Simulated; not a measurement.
**V_Mg-V_O (−1) in a 54-atom cell of MgO (Fm-3m)**

How does the lattice of MgO (Fm-3m) respond to V_Mg-V_O at charge −1, and which states lie at the filling edge? The model is a cell of 54 host atoms with 1 Mg and 1 O taken out.

Method: plane-wave PAW DFT, PBEsol; relaxation and single points of a defect supercell at fixed charge in a uniform background.

## Step 1: Starting point

The cell holds 52 atoms: 26 Mg and 26 O. Its edges and angles: a = 8.941 Å, b = 8.941 Å, c = 8.941 Å, α = 60.0°, β = 60.0°, γ = 60.0°. It derives from MgO (space group Fm-3m). Nearest the centre at fractional (0.583, 0.583, 0.417): Mg32 at 2.36 Å, Mg44 at 2.36 Å, O43 at 2.36 Å, O31 at 2.36 Å, Mg46 at 2.36 Å, Mg34 at 2.36 Å, O33 at 2.36 Å, O45 at 2.36 Å. The cell carries charge −1.

The host's dielectric constants go in as inputs: 3.24 for the electrons alone, 10.37 with the ions, from a response run on this crystal (DFPT, PBEsol) at that run's own cell.

The cell's shortest repeat is 8.9 Å.

The run is spin-polarised, with the moment locked to 1 μB.

## Step 2: Relaxing the atoms, PBEsol

Random displacements of about 0.05 Å break the site symmetry at the start, so that the relaxation can reach a distorted minimum if there is one. Forces are taken at the zone centre alone. The cell holds 1 electron more than the neutral one, with a uniform background that keeps it neutral on the whole. The electron count is odd, so at least one spin is unpaired; this run locks the moment at 1 μB.

qm1_M1.relax_smeared/input.yaml

```yaml
crystal:
  lattice:
    - [0.0, 6.32229854, 6.32229854]
    - [6.32229854, 0.0, 6.32229854]
    - [6.32229854, 6.32229854, 0.0]
  atoms:
    - { symbol: Mg, position: [0.0, 0.0, 0.0] }
    - { symbol: O, position: [0.16666667, 0.16666667, 0.16666667] }
    - { symbol: Mg, position: [0.0, 0.0, 0.33333333] }
    - { symbol: O, position: [0.16666667, 0.16666667, 0.5] }
    - { symbol: Mg, position: [0.0, 0.0, 0.66666667] }
    - { symbol: O, position: [0.16666667, 0.16666667, 0.83333333] }
    - { symbol: Mg, position: [0.0, 0.33333333, 0.0] }
    - { symbol: O, position: [0.16666667, 0.5, 0.16666667] }
    - { symbol: Mg, position: [0.0, 0.33333333, 0.33333333] }
    - { symbol: O, position: [0.16666667, 0.5, 0.5] }
    - { symbol: Mg, position: [0.0, 0.33333333, 0.66666667] }
    - { symbol: O, position: [0.16666667, 0.5, 0.83333333] }
    - { symbol: Mg, position: [0.0, 0.66666667, 0.0] }
    - { symbol: O, position: [0.16666667, 0.83333333, 0.16666667] }
    - { symbol: Mg, position: [0.0, 0.66666667, 0.33333333] }
    - { symbol: O, position: [0.16666667, 0.83333333, 0.5] }
    - { symbol: Mg, position: [0.0, 0.66666667, 0.66666667] }
    - { symbol: O, position: [0.16666667, 0.83333333, 0.83333333] }
    - { symbol: Mg, position: [0.33333333, 0.0, 0.0] }
    - { symbol: O, position: [0.5, 0.16666667, 0.16666667] }
    - { symbol: Mg, position: [0.33333333, 0.0, 0.33333333] }
    - { symbol: O, position: [0.5, 0.16666667, 0.5] }
    - { symbol: Mg, position: [0.33333333, 0.0, 0.66666667] }
    - { symbol: O, position: [0.5, 0.16666667, 0.83333333] }
    - { symbol: Mg, position: [0.33333333, 0.33333333, 0.0] }
    - { symbol: O, position: [0.5, 0.5, 0.16666667] }
    - { symbol: Mg, position: [0.33333333, 0.33333333, 0.33333333] }
    - { symbol: Mg, position: [0.33333333, 0.33333333, 0.66666667] }
    - { symbol: O, position: [0.5, 0.5, 0.83333333] }
    - { symbol: Mg, position: [0.33333333, 0.66666667, 0.0] }
    - { symbol: O, position: [0.5, 0.83333333, 0.16666667] }
    - { symbol: Mg, position: [0.33333333, 0.66666667, 0.33333333] }
    - { symbol: O, position: [0.5, 0.83333333, 0.5] }
    - { symbol: Mg, position: [0.33333333, 0.66666667, 0.66666667] }
    - { symbol: O, position: [0.5, 0.83333333, 0.83333333] }
    - { symbol: Mg, position: [0.66666667, 0.0, 0.0] }
    - { symbol: O, position: [0.83333333, 0.16666667, 0.16666667] }
    - { symbol: Mg, position: [0.66666667, 0.0, 0.33333333] }
    - { symbol: O, position: [0.83333333, 0.16666667, 0.5] }
    - { symbol: Mg, position: [0.66666667, 0.0, 0.66666667] }
    - { symbol: O, position: [0.83333333, 0.16666667, 0.83333333] }
    - { symbol: Mg, position: [0.66666667, 0.33333333, 0.0] }
    - { symbol: O, position: [0.83333333, 0.5, 0.16666667] }
    - { symbol: Mg, position: [0.66666667, 0.33333333, 0.33333333] }
    - { symbol: O, position: [0.83333333, 0.5, 0.5] }
    - { symbol: Mg, position: [0.66666667, 0.33333333, 0.66666667] }
    - { symbol: O, position: [0.83333333, 0.5, 0.83333333] }
    - { symbol: Mg, position: [0.66666667, 0.66666667, 0.0] }
    - { symbol: O, position: [0.83333333, 0.83333333, 0.16666667] }
    - { symbol: O, position: [0.83333333, 0.83333333, 0.5] }
    - { symbol: Mg, position: [0.66666667, 0.66666667, 0.66666667] }
    - { symbol: O, position: [0.83333333, 0.83333333, 0.83333333] }
  host:
    repeats: [3, 3, 3]
    atoms:
      - { symbol: Mg, position: [0.0, 0.0, 0.0] }
      - { symbol: O, position: [0.5, 0.5, 0.5] }
total_charge: -1
basis:
  ecutwfc: 420
  xc_grid: 2
hamiltonian:
  xc: pbesol
  pseudopotentials: { kind: paw, paw: { folder: soft_1 }, xc_functional: pbe }
kpoints:
  mp_grid: { grid: [1, 1, 1] }
magnetization:
  spin_polarized: true
  initial_magnetization: 1
  spin_locking: { lock_magnetization: hard }
scf:
  occupations: { method: fermi_dirac, width: 0.01 }
  max_iter: 60
output:
  forces: true
  charged_corrections:
    epsilon: 3.24
    static_epsilon: 10.37
    defect_position: [0.583333, 0.583333, 0.416667]
relax:
  f_tol: 0.01
  max_steps: 80
  random_displacement: { amplitude: 0.05, seed: 3367 }
checkpoint:
  write: "../qm1_M1.relax_smeared.run"
  compress: false
  write_wavefunctions: true
  write_every: 100000
```

Started as:

```sh
dft run input.yaml --threads 4 --pin off --max-ram 7536MiB --backend cpu --events-out ev --progress --plain --runs-dir out
```

Numbers of over 12 decimals in the logs are rounded to 6 here.

The log of the run:

```text
[... repeated set-up lines and file paths are left out, and long positions are rounded to six places ...]
Engine: dft, aarch64-unknown-linux-gnu
Pseudopotentials: kind: paw
Pseudopotential: Mg, paw, valence charge 10, recommended cutoff 420 eV (normal), soft_1/Mg.paw
Pseudopotential: O, paw, valence charge 6, recommended cutoff 420 eV (normal), soft_1/O.paw
Functional definition: PBEsol
  exchange = pbesol_x
  correlation = pbesol_c
Crystal: 52 atoms, lattice volume = 505.423 Å³
Basis set: ecut = 420 eV, 9841 PW (Γ), exchange–correlation on 120×120×120 points (8 copies of the dense FFT grid, shifted against one another)
Bands: 261, of which v1, the nominal top of the filled ones, is band 209 counted from 1 (208 counted from 0)
Symmetry: 1 space group operations
k-points: 1
Non-local potential: Mg, projectors of the file, l = 0: 3, l = 1: 2, l = 2: 1
Non-local potential: O, projectors of the file, l = 0: 2, l = 1: 2, l = 2: 1
PAW form: soft (Blöchl's): semilocal exchange-correlation on the pseudo side does not see the compensation charge
PAW frozen core: Mg, regenerated for the run's functional, and the local potential with it (the file was generated under x = pbe(κ = 0.804, μ = 0.219515), c = pbe(β = 0.066725))
PAW frozen core: O, regenerated for the run's functional, and the local potential with it (the file was generated under x = pbe(κ = 0.804, μ = 0.219515), c = pbe(β = 0.066725))
PAW one-centre angular grid: Mg, 110 points (default); XC on 64 Gauss nodes
PAW one-centre angular grid: O, 110 points (default); XC on 64 Gauss nodes
Initial density: superposition of atomic densities (chi_scale 0.1, normalization cell, long waves kept (reshape's long-wave potential 0.29 eV rms))
Starting moments: Σ|m| = 1 μB on 52 of 52 sites
Initial wavefunctions: pseudopotential atomic-orbital guess
Functional: x = pbesol(κ = 0.804, μ = 0.123457), c = pbesol(β = 0.046)
iter 1 solved again at ethr=2.73e-3 eV; its pass at ethr=3.10e-3 eV (dr2=1.14e1 eV) is discarded
SCF iter   1: F=—  HF=-64354.040426 eV  |F-HF|=—  |Δ(HF+E_count)|=         —  Δρ=3.50e-2 (↑3.17e-2 ↓3.50e-2)  dr2=1.14e1  dr2_m=8.66e-2  M=1.000 μB ∫|m|=1.031 μB  β_m=0.30  ethr=2.73e-3  ⟨swp⟩=2.0  Hψ=2818  notcnv=0
preconditioner: auto → Resta (q_TF=auto, 2.642 Å⁻¹)  ε∞=3.5  [insulator: Δε(μ)=0.678 eV  Ē_g=15.097 eV  σ=0.010 eV  W_gap=1.00  n_scr=168 (ndim 8)  ℏωp=23.9 eV  f_vac=0.003  D(μ)=0.00/eV (n_scr^D=0)  ε∞_Penn≈3.5]
spin=Collinear: Resta preconditioning applied to the charge; magnetization (m = ρ↑ − ρ↓) channel mixes plain (no charge-response kernel on spin).
SCF iter   2: F=—  HF=-64353.753295 eV  |F-HF|=—  |Δ(HF+E_count)|=   2.87e-1  Δρ=2.41e-2 (↑2.17e-2 ↓2.41e-2)  dr2=5.88e0  dr2_m=4.77e-2  M=1.000 μB ∫|m|=1.035 μB  β_m=0.62  ethr=2.73e-3  ⟨swp⟩=3.0  Hψ=633  notcnv=0
SCF iter   3: F=—  HF=-64354.668558 eV  |F-HF|=—  |Δ(HF+E_count)|=   9.15e-1  Δρ=4.84e-3 (↑4.84e-3 ↓4.80e-3)  dr2=2.78e-1  dr2_m=1.31e-3  M=1.000 μB ∫|m|=1.054 μB  β_m=0.66  ethr=1.41e-3  ⟨swp⟩=3.5  Hψ=1661  notcnv=0  defer=5
SCF iter   4: F=—  HF=-64354.727022 eV  |F-HF|=—  |Δ(HF+E_count)|=   5.85e-2  Δρ=1.30e-3 (↑1.19e-3 ↓1.30e-3)  dr2=2.77e-2  dr2_m=9.79e-5  M=1.000 μB ∫|m|=1.059 μB  β_m=0.69  ethr=6.66e-5  ⟨swp⟩=3.0  Hψ=606  notcnv=0  defer=68
SCF iter   5: F=—  HF=-64354.731906 eV  |F-HF|=—  |Δ(HF+E_count)|=   4.88e-3  Δρ=4.50e-4 (↑4.50e-4 ↓4.41e-4)  dr2=2.54e-3  dr2_m=2.05e-5  M=1.000 μB ∫|m|=1.059 μB  β_m=0.75  ethr=6.63e-6  ⟨swp⟩=2.5  Hψ=647  notcnv=0  defer=93
SCF iter   6: F=—  HF=-64354.733351 eV  |F-HF|=—  |Δ(HF+E_count)|=   1.45e-3  Δρ=2.19e-4 (↑2.13e-4 ↓2.19e-4)  dr2=6.69e-4  dr2_m=1.84e-6  M=1.000 μB ∫|m|=1.058 μB  β_m=0.71  ethr=6.09e-7  ⟨swp⟩=2.0  Hψ=650  notcnv=0  defer=93
SCF iter   7: F=—  HF=-64354.732792 eV  |F-HF|=—  |Δ(HF+E_count)|=   5.59e-4  Δρ=3.97e-5 (↑3.90e-5 ↓3.97e-5)  dr2=2.84e-5  dr2_m=1.24e-7  M=1.000 μB ∫|m|=1.058 μB  β_m=0.80  ethr=1.60e-7  ⟨swp⟩=2.0  Hψ=731  notcnv=0  defer=93
SCF iter   8: F=—  HF=-64354.732815 eV  |F-HF|=—  |Δ(HF+E_count)|=   2.37e-5  Δρ=2.26e-5 (↑2.17e-5 ↓2.26e-5)  dr2=8.97e-6  dr2_m=1.78e-8  M=1.000 μB ∫|m|=1.058 μB  β_m=0.81  ethr=6.82e-9  ⟨swp⟩=3.0  Hψ=750  notcnv=0  defer=93
SCF iter   9: F=-64354.732818 eV  HF=-64354.732819 eV  |F-HF|=3.41e-7  |Δ(HF+E_count)|=   3.35e-6  Δρ=9.70e-6 (↑9.70e-6 ↓9.57e-6)  dr2=1.71e-6  dr2_m=1.49e-9  M=1.000 μB ∫|m|=1.058 μB  ethr=6.00e-10  ⟨swp⟩=3.0  Hψ=1577  notcnv=0
SCF 1 converged in 9 iterations: F = -64354.732818 eV  dr2 = 1.71e-6
  greatest PAW one-centre occupation: 1.000 electrons in one spin orbital (limit 2), on the Mg atom at site 0 (counted from 0), in its partial waves of l = 0
relax step   1: F+E_penalty+E_count = -64354.73281836 eV  Δ(F+E_penalty+E_count) = +0.000e0 eV  max|allowed force component| = 1.827e0 eV/Å  Δτ_max = 0.0000 Å  (9 SCF iters, dr2 threshold 2.50e-6 eV, accepted)
[... the SCF cycles and remarks between the steps are left out from here to the last step ...]
relax step   2: F+E_penalty+E_count = -64356.38123003 eV  Δ(F+E_penalty+E_count) = -1.648e0 eV  max|allowed force component| = 8.098e-1 eV/Å  Δτ_max = 0.1179 Å  (6 SCF iters, dr2 threshold 1.00e-4 eV, accepted)
relax step   3: F+E_penalty+E_count = -64356.78689055 eV  Δ(F+E_penalty+E_count) = -4.057e-1 eV  max|allowed force component| = 1.782e-1 eV/Å  Δτ_max = 0.0681 Å  (6 SCF iters, dr2 threshold 4.10e-5 eV, accepted)
relax step   4: F+E_penalty+E_count = -64356.79801969 eV  Δ(F+E_penalty+E_count) = -1.113e-2 eV  max|allowed force component| = 1.704e-2 eV/Å  Δτ_max = 0.0180 Å  (5 SCF iters, dr2 threshold 1.98e-6 eV, accepted)
SCF iter   1: F=—  HF=-64356.798733 eV  |F-HF|=—  |Δ(HF+E_count)|=         —  Δρ=4.30e-5 (↑3.97e-5 ↓4.30e-5)  dr2=2.13e-5  dr2_m=6.77e-8  M=1.000 μB ∫|m|=1.056 μB  β_m=0.30  ethr=5.97e-8  ⟨swp⟩=4.5  Hψ=1081  notcnv=0  defer=88
SCF iter   2: F=—  HF=-64356.798073 eV  |F-HF|=—  |Δ(HF+E_count)|=   6.60e-4  Δρ=3.11e-5 (↑2.87e-5 ↓3.11e-5)  dr2=1.14e-5  dr2_m=3.48e-8  M=1.000 μB ∫|m|=1.056 μB  β_m=0.65  ethr=5.10e-9  ⟨swp⟩=1.0  Hψ=602  notcnv=0  defer=88
SCF iter   3: F=—  HF=-64356.798071 eV  |F-HF|=—  |Δ(HF+E_count)|=   2.05e-6  Δρ=4.11e-6 (↑4.11e-6 ↓4.11e-6)  dr2=2.38e-7  dr2_m=8.64e-10  M=1.000 μB ∫|m|=1.056 μB  β_m=0.60  ethr=2.72e-9  ⟨swp⟩=2.0  Hψ=799  notcnv=0  defer=88
SCF iter   4: F=-64356.798071 eV  HF=-64356.798071 eV  |F-HF|=6.53e-9  |Δ(HF+E_count)|=   2.78e-8  Δρ=1.50e-6 (↑1.46e-6 ↓1.50e-6)  dr2=2.26e-8  dr2_m=3.40e-10  M=1.000 μB ∫|m|=1.056 μB  ethr=2.40e-11  ⟨swp⟩=4.0  Hψ=1467  notcnv=0
SCF 5 converged in 4 iterations: F = -64356.798071 eV  dr2 = 2.26e-8
relax step   5: F+E_penalty+E_count = -64356.79807056 eV  Δ(F+E_penalty+E_count) = -5.087e-5 eV  max|allowed force component| = 4.234e-4 eV/Å  Δτ_max = 0.0017 Å  (4 SCF iters, accepted)
NSCF: frozen V_eff on 1 k-points
the band table was solved once a step of the walk had ended and its energy, with any forces and stress, was formed, with the checks that follow a solve (2045 applications of the Hamiltonian). They found nothing against the state; [...]
SCF converged after 4 iterations
Magnetization: 1.0000 μB (209.0000 up, 208.0000 down)
Absolute magnetization: 1.0500 μB (∫|ρ↑−ρ↓|, with the PAW one-centre terms)
Spin contamination: 0.0025 ħ² per cell (⟨S²⟩ above its minimum at these occupations)
Per-site moments (μB) at R_I (Å): [(0.000152179, 0.818607), (0.000645536, 0.866022), (0.00152976, 0.865265), [... 49 left out ...]
Free energy (F): -64356.798071 eV
Harris-Foulkes:  -64356.798071 eV  (|F-HF|=6.53e-9)
Internal energy: -64356.798071 eV  (E = F + TS)
E sigma→0 (E₀):  -64356.798071 eV
Fermi energy:    10.021780 (↑ 10.984368, ↓ 9.180105) eV
--- Per-component energies (eV) ---
  E_band       = -7833.604992
  E_kinetic    = 6327.187771
  E_local      = -46180.332046  (includes V_loc(G=0)·N_el)
  E_nonlocal   = 6443.135921
  E_hartree    = 15555.440545
  E_xc         = -2589.904337
  E_vxc        = -3336.066736  (∫ρ·V_xc dr)
  E_paw        = -11605.996610  (= ΣΔE_a)
  E_vpaw       = -2198.427752  (= ΣTr[D̂ρ^β])
  E_aug_tail   = 0.018740  (compensation charges beyond the density's cutoff)
  E_ewald      = -32308.795963
  E_core_change = 2.447906  (= ΣΔE_core)
  E_smearing   = -0.000000  (= −TS)
  E_closure    = 0.000000  (closes the sum)
  E_deformation_potential = -17.566474  (in the stress; not in F)
  Σ components = -64356.798071   (vs F -64356.798071, Δ=0.00e0)
--- Forces (eV/Å), atoms counted from 1 ---
  atom   1  Mg    -0.00010800    -0.00013243     0.00011997
  atom   2  O     -0.00007854    -0.00007852     0.00001880
  [... 23 atoms left out ...]
  atom  26  O      0.00006330     0.00000276    -0.00000255
  [... 1 atom left out ...]
  atom  28  Mg     0.00015852    -0.00009043    -0.00026233
  [... 2 atoms left out ...]
  atom  31  O     -0.00011092     0.00004293    -0.00021878
  atom  32  Mg    -0.00002815    -0.00042459     0.00005077
  atom  33  O      0.00001848     0.00013030    -0.00013064
  atom  34  Mg     0.00008522     0.00015102     0.00012386
  [... 8 atoms left out ...]
  atom  43  O     -0.00004525     0.00007066    -0.00020882
  atom  44  Mg    -0.00016652     0.00006831     0.00031635
  atom  45  O      0.00006377    -0.00008078    -0.00022433
  atom  46  Mg     0.00013939     0.00008612     0.00004019
  [... 6 atoms left out ...]
  max |Σ_I F_I| component: 6.36e-5 eV/Å
--- Charged-cell corrections in eV (Makov–Payne, q = -1.000 e, ε = 10.370) ---
  F (periodic)     = -64356.798071  (uncorrected; the corrections below are reported, never added to it)
  E_corr1          = +0.251747  (monopole, q²α_M/2εL)
  F Makov-Payne    = -64356.546324  (F + E_corr1; no measured alignment; for a localised charge, not one spread in a band: unchecked)
  no potential alignment in this run, which stands beside a crystal: run the host's input off dft write-host-input, and read the two finished runs by dft place-levels (neither reads a slab, a wire or a sheet, whose cell leaves a vacuum)
--- Band table (eV) ---
  k-point 0 ↑: bands = ["-64.7884", "-64.7467", "-64.7459", "-64.7458", [... 253 left out ...] "19.7450", "19.7537", "19.7569", "19.7569"]
  k-point 0 ↓: bands = ["-64.7753", "-64.7353", "-64.7345", "-64.7344", [... 253 left out ...] "19.7834", "19.7836", "19.7836", "19.7866"]
--- Relaxed structure (5 steps of the walk, 5 accepted, 0 SCFs on fresh bases) ---
  F+E_penalty+E_count = -64356.79807056 eV   max|allowed force component| = 4.234e-4 eV/Å
  atoms:
    - { symbol: Mg, position: [-0.000985, -5.232036493405689e-5, 6.548775105646418e-5] }
    - { symbol: O, position: [0.166151, 0.167087, 0.165890] }
    [... 23 atoms left out ...]
    - { symbol: O, position: [0.499141, 0.500073, 0.168348] }
    [... 1 atom left out ...]
    - { symbol: Mg, position: [0.328441, 0.329371, 0.670638] }
    [... 2 atoms left out ...]
    - { symbol: O, position: [0.487975, 0.843027, 0.156987] }
    - { symbol: Mg, position: [0.329434, 0.677870, 0.322142] }
    - { symbol: O, position: [0.487973, 0.843025, 0.511101] }
    - { symbol: Mg, position: [0.329427, 0.677873, 0.669649] }
    [... 8 atoms left out ...]
    - { symbol: O, position: [0.842090, 0.488911, 0.156986] }
    - { symbol: Mg, position: [0.676935, 0.330362, 0.322141] }
    - { symbol: O, position: [0.842092, 0.488910, 0.511102] }
    - { symbol: Mg, position: [0.676938, 0.330363, 0.669648] }
    [... 6 atoms left out ...]
```

The job ended after 27 s (4 threads of Arm Neoverse V2, shared host; peak memory 1.1 GiB; 1.7 min of CPU time).

Step by step:

| step | energy less that of the first step (eV) | largest force component (eV/Å) |
| --- | --- | --- |
| 1 | 0.0000 | 1.8266 |
| 2 | -1.6484 | 0.8098 |
| 3 | -2.0541 | 0.1782 |
| 4 | -2.0652 | 0.0170 |
| 5 | -2.0653 | 0.0004 |

The atoms that moved most (Å, from the sites as typed, ahead of the random displacement, the mean shift of all atoms taken out):

| atom | dx | dy | dz | length |
| --- | --- | --- | --- | --- |
| O45 | 0.000 | 0.131 | -0.015 | 0.132 |
| O43 | -0.131 | 0.000 | -0.015 | 0.132 |
| O31 | 0.000 | -0.131 | -0.015 | 0.132 |
| O33 | 0.131 | 0.000 | -0.015 | 0.132 |
| O49 | 0.000 | 0.000 | 0.116 | 0.116 |
| Mg46 | 0.000 | 0.090 | 0.046 | 0.101 |
| Mg34 | 0.090 | 0.000 | 0.046 | 0.101 |
| Mg44 | -0.090 | 0.000 | 0.046 | 0.101 |

The largest force component ends at 0.0004 eV/Å, within the tolerance of 0.01 eV/Å. The energy fell by 2.07 eV, counted from the randomly displaced start.

The atoms nearest to the centre after the run:

| atom | distance (Å) |
| --- | --- |
| Mg46 | 2.412 |
| Mg44 | 2.417 |
| Mg34 | 2.417 |
| Mg32 | 2.422 |
| O45 | 2.463 |
| O43 | 2.468 |
| O33 | 2.468 |
| O31 | 2.473 |

(Part 1 of 2 ends here.)

[Logs are printed without paths, hosts, clocks, repeated set-up lines and the standing remarks that a program may print on its own settings, such as how far it seeks lower states.]

[Hosts, paths, dates, database ids (printed as entryN), source tags and the programs' standing remarks are cut or masked in the printed files.]

[A defect's name tells the site on which it was built; relaxed atoms can leave that site.]

[For some hosts the program warned that the k-mesh of the response run may be too coarse for force constants and the static dielectric constant; such warnings are not shown here.]
